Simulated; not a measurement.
# 87Rb NMR of paramagnetic RbVBr3

How far does V shift the 87Rb and 81Br resonances of RbVBr3 at 340 K?

Method: DFT, PBEsol+U, plane-wave PAW, default files (PAW set soft_2), collinear spin, scalar-relativistic.

## Step 1: The structure

Symmetry: P6_3/mmc, No. 194, hexagonal system. The conventional cell has a = 7.408 Å, b = 7.408 Å, c = 6.280 Å, α = 90.00°, β = 90.00°, γ = 120.00°. Rb has 12 Br at 3.70 to 3.81 Å nearest. Nearest to Br lie 2 V at 2.63 Å and 4 Rb at 3.70 to 3.81 Å. Nearest to V lie 6 Br at 2.63 Å. Farther neighbours and most contacts between anions are not listed.

Coordinates:

```cif
data_structure
_symmetry_space_group_name_H-M 'P6_3/mmc'
_symmetry_Int_Tables_number 194
_cell_length_a 7.4080
_cell_length_b 7.4080
_cell_length_c 6.2800
_cell_angle_alpha 90.000
_cell_angle_beta 90.000
_cell_angle_gamma 120.000
_cell_volume 298.46
loop_
_atom_site_label
_atom_site_type_symbol
_atom_site_symmetry_multiplicity
_atom_site_Wyckoff_symbol
_atom_site_fract_x
_atom_site_fract_y
_atom_site_fract_z
_atom_site_occupancy
Rb1 Rb 2 d 0.66667 0.33333 0.25000 1
Br1 Br 6 h 0.32957 0.16478 0.75000 1
V1 V 2 a 0.00000 0.00000 0.50000 1
```

The cell is an entry of the Crystallography Open Database; it need not be the form that is stable at ambient conditions. The atoms were relaxed beforehand at this level of theory at fixed cell, with all moments parallel.

## Step 2: Saturated spin state

With all V moments parallel, the spin density at each nucleus is that of the fully magnetised paramagnet. A Hubbard U holds the open shell closer to the ion than the plain functional does, which changes how much spin reaches the ligands.

input.yaml

```yaml
crystal:
  lattice:
    - [7.408, 0.0, 0.0]
    - [-3.704, 6.4155161912, 0.0]
    - [0.0, 0.0, 6.28]
  atoms:
    - { symbol: Rb, position: [0.6666666667, 0.3333333333, 0.25] }
    - { symbol: Rb, position: [0.3333333333, 0.6666666667, 0.75] }
    - { symbol: Br, position: [0.3295664244, 0.1647832122, 0.75] }
    - { symbol: Br, position: [0.1647832122, 0.8352167878, 0.25] }
    - { symbol: Br, position: [0.8352167878, 0.6704335756, 0.75] }
    - { symbol: Br, position: [0.6704335756, 0.8352167878, 0.25] }
    - { symbol: Br, position: [0.8352167878, 0.1647832122, 0.75] }
    - { symbol: Br, position: [0.1647832122, 0.3295664244, 0.25] }
    - { symbol: V, position: [0.0, 0.0, 0.5], spin: 3.0 }
    - { symbol: V, position: [0.0, 0.0, 0.0], spin: 3.0 }
magnetization:
  spin_polarized: true
kpoints:
  mp_grid: { grid: [4, 4, 4] }
scf:
  lower_state_search: "off"
  occupations: { method: fermi_dirac, width: 0.02 }
hamiltonian:
  xc: pbesol
  hubbard: [{ species: V, l: d, u_eff: 3.25 }]
output:
  efg:
    contact_densities: true
    quadrupole_moments_barn: { Rb: 0.1335, Br: 0.2579, V: -0.052 }
  forces: false
  write_density: true
  write_potential: true
  elf: true
  volumetric_format: npy
```

On the command line:

```
dft run input.yaml --threads 4 --pin off --max-ram 8192MiB --backend cpu --events-out ev --progress --plain --runs-dir out
```

Numbers of over 12 decimals in the logs are rounded to 6 here.

Log:

```text
[a pick of lines, long numbers rounded; other set-up, energy and force rows are left out]
Functional definition: PBEsol
Crystal: 10 atoms, lattice volume = 298.464 Å³
Basis set: ecut = 420 eV, 5829 PW (Γ)
Symmetry: 24 space group operations
Magnetic group: BNS 194.263 (UNI 1493), of the structure as read, at distance tolerance 6.7e-5 Å
k-points: 12 of 64
Functional: x = pbesol(κ = 0.804, μ = 0.123457), c = pbesol(β = 0.046)
SCF iter   1: F=—  HF=-28640.649134 eV  |F-HF|=—  |Δ(HF+E_count)|=         —  Δρ=8.43e-2 (↑8.43e-2 ↓3.25e-2)  dr2=7.45e1  dr2_m=2.12e0  M=6.015 μB ∫|m|=8.932 μB  β_m=0.30  ethr=3.10e-3  ⟨swp⟩=10.3  Hψ=6308  notcnv=0
preconditioner: auto → Kerker (q_TF=auto, 2.217 Å⁻¹)  [metal: Δε(μ)=0.042 eV  Ē_g=9.545 eV  σ=0.020 eV  W_gap=0.41  n_scr=58 (ndim 8)  ℏωp=17.5 eV  f_vac=0.000  D(μ)=0.91/eV (n_scr^D=0)]
SCF iter   2: F=—  HF=-28632.362337 eV  |F-HF|=—  |Δ(HF+E_count)|=    8.29e0  Δρ=2.20e-2 (↑2.20e-2 ↓1.15e-2)  dr2=6.27e0  dr2_m=2.38e-1  M=6.000 μB ∫|m|=7.412 μB  β_m=0.30  ethr=3.10e-3  ⟨swp⟩=3.7  Hψ=3128  notcnv=0  defer=129
preconditioner: auto → Resta (q_TF=auto, 2.217 Å⁻¹)  ε∞=3.7  [insulator: Δε(μ)=0.540 eV  Ē_g=10.579 eV  σ=0.020 eV  W_gap=1.00  n_scr=58 (ndim 8)  ℏωp=17.5 eV  f_vac=0.000  D(μ)=0.00/eV (n_scr^D=0)  ε∞_Penn≈3.7]
SCF iter   3: F=—  HF=-28631.927109 eV  |F-HF|=—  |Δ(HF+E_count)|=   4.35e-1  Δρ=1.70e-2 (↑1.70e-2 ↓6.95e-3)  dr2=1.54e0  dr2_m=2.05e-1  M=6.000 μB ∫|m|=6.973 μB  β_m=0.30  ethr=3.10e-3  ⟨swp⟩=3.2  Hψ=2103  notcnv=0  defer=135
SCF iter   4: F=—  HF=-28632.183060 eV  |F-HF|=—  |Δ(HF+E_count)|=   2.56e-1  Δρ=1.38e-2 (↑1.38e-2 ↓4.86e-3)  dr2=6.41e-1  dr2_m=1.43e-1  M=6.000 μB ∫|m|=6.785 μB  β_m=0.65  ethr=1.79e-3  ⟨swp⟩=2.3  Hψ=1589  notcnv=0  defer=138
SCF iter   5: F=—  HF=-28632.824341 eV  |F-HF|=—  |Δ(HF+E_count)|=   6.41e-1  Δρ=4.09e-3 (↑4.09e-3 ↓2.33e-3)  dr2=1.21e-1  dr2_m=4.96e-3  M=6.000 μB ∫|m|=6.497 μB  β_m=0.62  ethr=7.46e-4  ⟨swp⟩=4.1  Hψ=2959  notcnv=0  defer=135
SCF iter   6: F=—  HF=-28632.806377 eV  |F-HF|=—  |Δ(HF+E_count)|=   1.80e-2  Δρ=1.87e-3 (↑1.87e-3 ↓7.86e-4)  dr2=2.22e-2  dr2_m=2.20e-3  M=6.000 μB ∫|m|=6.405 μB  β_m=0.65  ethr=1.41e-4  ⟨swp⟩=3.5  Hψ=3059  notcnv=0  defer=154
SCF iter   7: F=—  HF=-28632.807446 eV  |F-HF|=—  |Δ(HF+E_count)|=   1.07e-3  Δρ=5.01e-4 (↑5.01e-4 ↓3.71e-4)  dr2=2.51e-3  dr2_m=1.92e-4  M=6.000 μB ∫|m|=6.383 μB  β_m=0.83  ethr=2.58e-5  ⟨swp⟩=3.1  Hψ=2029  notcnv=0  defer=155
SCF iter   8: F=—  HF=-28632.808562 eV  |F-HF|=—  |Δ(HF+E_count)|=   1.12e-3  Δρ=8.96e-5 (↑8.32e-5 ↓8.96e-5)  dr2=1.49e-4  dr2_m=2.91e-6  M=6.000 μB ∫|m|=6.365 μB  β_m=0.91  ethr=2.92e-6  ⟨swp⟩=2.4  Hψ=2023  notcnv=0  defer=155
SCF iter   9: F=—  HF=-28632.808643 eV  |F-HF|=—  |Δ(HF+E_count)|=   8.03e-5  Δρ=2.31e-5 (↑2.31e-5 ↓1.20e-5)  dr2=2.64e-6  dr2_m=4.62e-7  M=6.000 μB ∫|m|=6.360 μB  β_m=0.96  ethr=1.73e-7  ⟨swp⟩=2.0  Hψ=1872  notcnv=0  defer=155
SCF iter  10: F=—  HF=-28632.808556 eV  |F-HF|=—  |Δ(HF+E_count)|=   8.73e-5  Δρ=6.53e-6 (↑6.53e-6 ↓2.80e-6)  dr2=1.86e-7  dr2_m=2.87e-8  M=6.000 μB ∫|m|=6.361 μB  β_m=0.98  ethr=3.07e-9  ⟨swp⟩=2.0  Hψ=2149  notcnv=0  defer=155
iter 11 met the thresholds in force, and the SCF goes on: an eigenvalue changes by 0.16 meV, over its tolerance of 0.06 meV (output.eigenvalues, Limitations)
SCF iter  11: F=-28632.808556 eV  HF=-28632.808556 eV  |F-HF|=9.11e-9  |Δ(HF+E_count)|=   2.66e-7  Δρ=2.37e-6 (↑2.37e-6 ↓8.66e-7)  dr2=1.35e-8  dr2_m=3.83e-9  M=6.000 μB ∫|m|=6.361 μB  β_m=0.99  ethr=1.16e-10  ⟨swp⟩=13.2  Hψ=5428  notcnv=0
iter 12 met the thresholds in force, and the SCF goes on: an eigenvalue changes by 0.062 meV, over its tolerance of 0.055 meV (output.eigenvalues, Limitations)
SCF iter  12: F=-28632.808556 eV  HF=-28632.808556 eV  |F-HF|=1.54e-9  |Δ(HF+E_count)|=   2.63e-8  Δρ=7.95e-7 (↑7.95e-7 ↓2.21e-7)  dr2=1.37e-9  dr2_m=5.14e-10  M=6.000 μB ∫|m|=6.361 μB  β_m=1.00  ethr=1.57e-11  ⟨swp⟩=1.0  Hψ=3657  notcnv=0
SCF iter  13: F=-28632.808556 eV  HF=-28632.808556 eV  |F-HF|=2.52e-9  |Δ(HF+E_count)|=   3.37e-9  Δρ=6.46e-7 (↑6.46e-7 ↓3.03e-7)  dr2=3.09e-9  dr2_m=1.82e-10  M=6.000 μB ∫|m|=6.361 μB  ethr=1.59e-12  ⟨swp⟩=1.0  Hψ=3666  notcnv=0
SCF 1 converged in 13 iterations: F = -28632.808556 eV  dr2 = 3.09e-9
SCF converged after 13 iterations
an eigenvalue changed by more than its tolerance at an iteration that met the thresholds in force, so the SCF went on 2 times, its first undamped step at iteration 12: the last check found none over its tolerance
Magnetization: 6.0000 μB (46.0000 up, 40.0000 down)
Absolute magnetization: 6.3556 μB (∫|ρ↑−ρ↓|, with the PAW one-centre terms)
Per-site moments (μB) at R_I (Å): [(0.00113427, 1.527933), (0.00113427, 1.527933), (-0.013147, 1.086319), (-0.013147, 1.086319), (-0.013147, 1.086319), (-0.013147, 1.086319), (-0.013147, 1.086319), (-0.013147, 1.086319), (2.573251, 1.086319), (2.573251, 1.086319)]
Free energy (F): -28632.808556 eV
Fermi energy:    6.019515 eV
--- PAW observables at the nuclei: V_zz in 10²¹ V/m², potentials from the cell's mean, atoms counted from 1 ---
  atom   1  Rb V_zz =    +1.380580   η = 0.0000   by run symmetry: allowed   C_q = +4.4565 MHz
            electrostatic potential = -5305.050522 V   contact ρ = 361340.680620 e/Å³   contact ρ_s (e/Å³): all electrons +0.054314, valence +0.053972
  atom   2  Rb V_zz =    +1.380580   η = 0.0000   by run symmetry: allowed   C_q = +4.4565 MHz
            electrostatic potential = -5305.050522 V   contact ρ = 361340.680620 e/Å³   contact ρ_s (e/Å³): all electrons +0.054314, valence +0.053972
  atom   3  Br V_zz =   -13.061449   η = 0.5992   by run symmetry: allowed   C_q = -81.4511 MHz
            electrostatic potential = -4906.801090 V   contact ρ = 292710.665919 e/Å³   contact ρ_s (e/Å³): all electrons -0.038305, valence -0.019371
  atom   4  Br V_zz =   -13.061449   η = 0.5992   by run symmetry: allowed   C_q = -81.4511 MHz
            electrostatic potential = -4906.801090 V   contact ρ = 292710.665919 e/Å³   contact ρ_s (e/Å³): all electrons -0.038305, valence -0.019371
  atom   5  Br V_zz =   -13.061449   η = 0.5992   by run symmetry: allowed   C_q = -81.4511 MHz
            electrostatic potential = -4906.801090 V   contact ρ = 292710.665920 e/Å³   contact ρ_s (e/Å³): all electrons -0.038304, valence -0.019371
  atom   6  Br V_zz =   -13.061449   η = 0.5992   by run symmetry: allowed   C_q = -81.4511 MHz
            electrostatic potential = -4906.801090 V   contact ρ = 292710.665919 e/Å³   contact ρ_s (e/Å³): all electrons -0.038305, valence -0.019371
  atom   7  Br V_zz =   -13.061449   η = 0.5992   by run symmetry: allowed   C_q = -81.4511 MHz
            electrostatic potential = -4906.801090 V   contact ρ = 292710.665919 e/Å³   contact ρ_s (e/Å³): all electrons -0.038305, valence -0.019371
  atom   8  Br V_zz =   -13.061449   η = 0.5992   by run symmetry: allowed   C_q = -81.4511 MHz
            electrostatic potential = -4906.801090 V   contact ρ = 292710.665920 e/Å³   contact ρ_s (e/Å³): all electrons -0.038304, valence -0.019371
  atom   9  V  V_zz =    -0.626936   η = 0.0000   by run symmetry: allowed   C_q = +0.7883 MHz
            electrostatic potential = -2687.519911 V   contact ρ = 65826.331947 e/Å³   contact ρ_s (e/Å³): all electrons -2.116646, valence +2.256968
  atom  10  V  V_zz =    -0.626936   η = 0.0000   by run symmetry: allowed   C_q = +0.7883 MHz
            electrostatic potential = -2687.519911 V   contact ρ = 65826.331947 e/Å³   contact ρ_s (e/Å³): all electrons -2.116646, valence +2.256968
--- Band table (eV; the first three rows and the last of 24) ---
  k-point 0 ↑: bands = ["-59.1400", "-59.1312", "-33.2112", "-33.1349", "-33.1349", "-33.1220", "-33.1220", "-33.1019", "-21.5913", "-21.5887", "-10.3346", "-9.7959", "-9.7363", "-9.7363", "-9.5744", "-9.5744", "-5.7380", "-5.7197", "-5.7197", "-5.6958", "-5.6790", "-5.6790", "-0.7281", "0.0066", "0.4620", "0.6828", "0.6828", "1.4483", "1.4483", "1.5671", "1.5671", "1.9462", "1.9462", "2.3900", "2.3900", "2.6904", "2.7726", "3.0187", "3.1523", "3.1523", "3.5075", "3.8074", "3.8074", "4.0180", "4.0180", "4.6749", "7.4264", "7.4264", "7.6492", "8.2002", "8.2002", "9.4334", "9.5859", "9.6259", "10.0794", "10.2996"]
  k-point 1 ↑: bands = ["-59.1383", "-59.1320", "-33.1958", "-33.1330", "-33.1330", "-33.1239", "-33.1239", "-33.1185", "-21.5909", "-21.5890", "-10.2644", "-9.8853", "-9.7110", "-9.7110", "-9.5964", "-9.5964", "-5.7203", "-5.7186", "-5.7186", "-5.6952", "-5.6894", "-5.6894", "-0.5608", "0.0018", "0.5900", "0.6425", "0.6425", "1.1391", "1.1391", "1.6677", "1.6677", "2.0560", "2.1587", "2.1587", "2.5736", "2.5736", "2.8680", "3.2117", "3.2117", "3.3195", "3.3855", "3.7575", "3.7575", "3.9933", "3.9933", "4.4000", "7.5917", "7.5917", "8.0778", "8.0778", "8.3476", "8.6921", "9.4726", "9.4726", "9.6979", "9.8530"]
  k-point 2 ↑: bands = ["-59.1347", "-59.1347", "-33.1577", "-33.1577", "-33.1284", "-33.1284", "-33.1284", "-33.1284", "-21.5899", "-21.5899", "-10.0843", "-10.0843", "-9.6521", "-9.6521", "-9.6521", "-9.6521", "-5.7086", "-5.7086", "-5.7086", "-5.7086", "-5.6990", "-5.6990", "-0.2040", "-0.2040", "0.7532", "0.7532", "0.7532", "0.7532", "1.1380", "1.1380", "2.0086", "2.0086", "2.0086", "2.0086", "3.0060", "3.0060", "3.0060", "3.0060", "3.1137", "3.1137", "3.8369", "3.8369", "3.8727", "3.8727", "3.8727", "3.8727", "7.8520", "7.8520", "7.8520", "7.8520", "8.9107", "8.9107", "9.5323", "9.5323", "9.6090", "9.6090"]
  k-point 11 ↓: bands = ["-56.5537", "-56.5537", "-30.5960", "-30.5960", "-30.5707", "-30.5707", "-30.5707", "-30.5707", "-21.5894", "-21.5894", "-9.9614", "-9.9614", "-9.7799", "-9.7799", "-9.6528", "-9.6528", "-5.6950", "-5.6950", "-5.6820", "-5.6820", "-5.6680", "-5.6680", "0.5708", "0.5708", "0.9734", "0.9734", "1.2682", "1.2682", "1.6339", "1.6339", "1.9650", "1.9650", "2.2199", "2.2199", "2.6229", "2.6229", "2.7244", "2.7244", "3.0350", "3.0350", "8.7575", "8.7575", "8.9834", "8.9834", "9.1268", "9.1268", "9.2022", "9.2022", "9.2756", "9.2756", "10.3790", "10.3790", "10.5741", "10.5741", "10.7381", "10.7381"]
Occupation matrices written to <dir>
```

Wall time 12 s (4 threads of Arm Neoverse V2, shared host); peak memory 1 GiB.

The cell holds 6.00 μB on 2 V, so S = 1.50. The contact field is B = (2μ₀/3) μB ρ_s, 7.769 T for 1 e/Å³, and A_iso = γB/(2πS) sums over all ions. The valence part leaves out the polarisation of the shells that the files keep in the core (H has none; for Li and Na most or all inner electrons count as valence):

| site | atom | atoms in cell | links to V | field (T) | valence part (T) | A_iso (MHz) |
| --- | --- | --- | --- | --- | --- | --- |
| Rb | 1 | 2 | 12 V through links of 88 to 90° (18) and 161° (6) | 0.422 | 0.419 | 3.93 |
| Br | 3 | 6 | bonded to 2 V at 2.63 Å | -0.298 | -0.151 | -2.29 |

Spin density in the ab plane at fractional z = 0.250, with atoms of Rb and Br within 0.2 Å of it.

Ten even steps from '_' (-0.024 e/Å³) to '@' (0.054 e/Å³), each cell a mean:
```
%%++--....--------------------::..::--**@@
++--..__::====------------====..__..--**##
--..__..--==--------------==--..__..--====
::..::--::::------------::::--....::------
::::==--::::::------::::::--==::::::----::
--====--::::::----::::::--====::::----::::
--==----------------------------::--------
------------------------------------------
------------------------------------------
----------::::----------------------------
--------::::------------------------------
--------::::------------------------------
--====--::--==----------------------------
--====----====----------------------------
----::::::--------------------------------
::..____..::::--------------------------::
::..__..::::::------------------------::::
--::::------------------------------------
++++====--------------------------------==
%%##**==--::::------------------::::--==**
@@%%++--::::------------------::::::--++%%
```
Columns run along a (7.4 Å), rows up along b (7.4 Å). Atoms in or near the plane, at fractional coordinates: Rb at (0.67, 0.33), Br at (0.16, 0.84), Br at (0.67, 0.84), Br at (0.16, 0.33).

(Part 1 of 2 ends here.)

[Logs are printed without paths, hosts, clocks, repeated set-up lines and the standing remarks that a program may print on its own settings, such as how far it seeks lower states.]

[Hosts, paths, dates, database ids (printed as entryN), source tags and the programs' standing remarks are cut or masked in the printed files.]
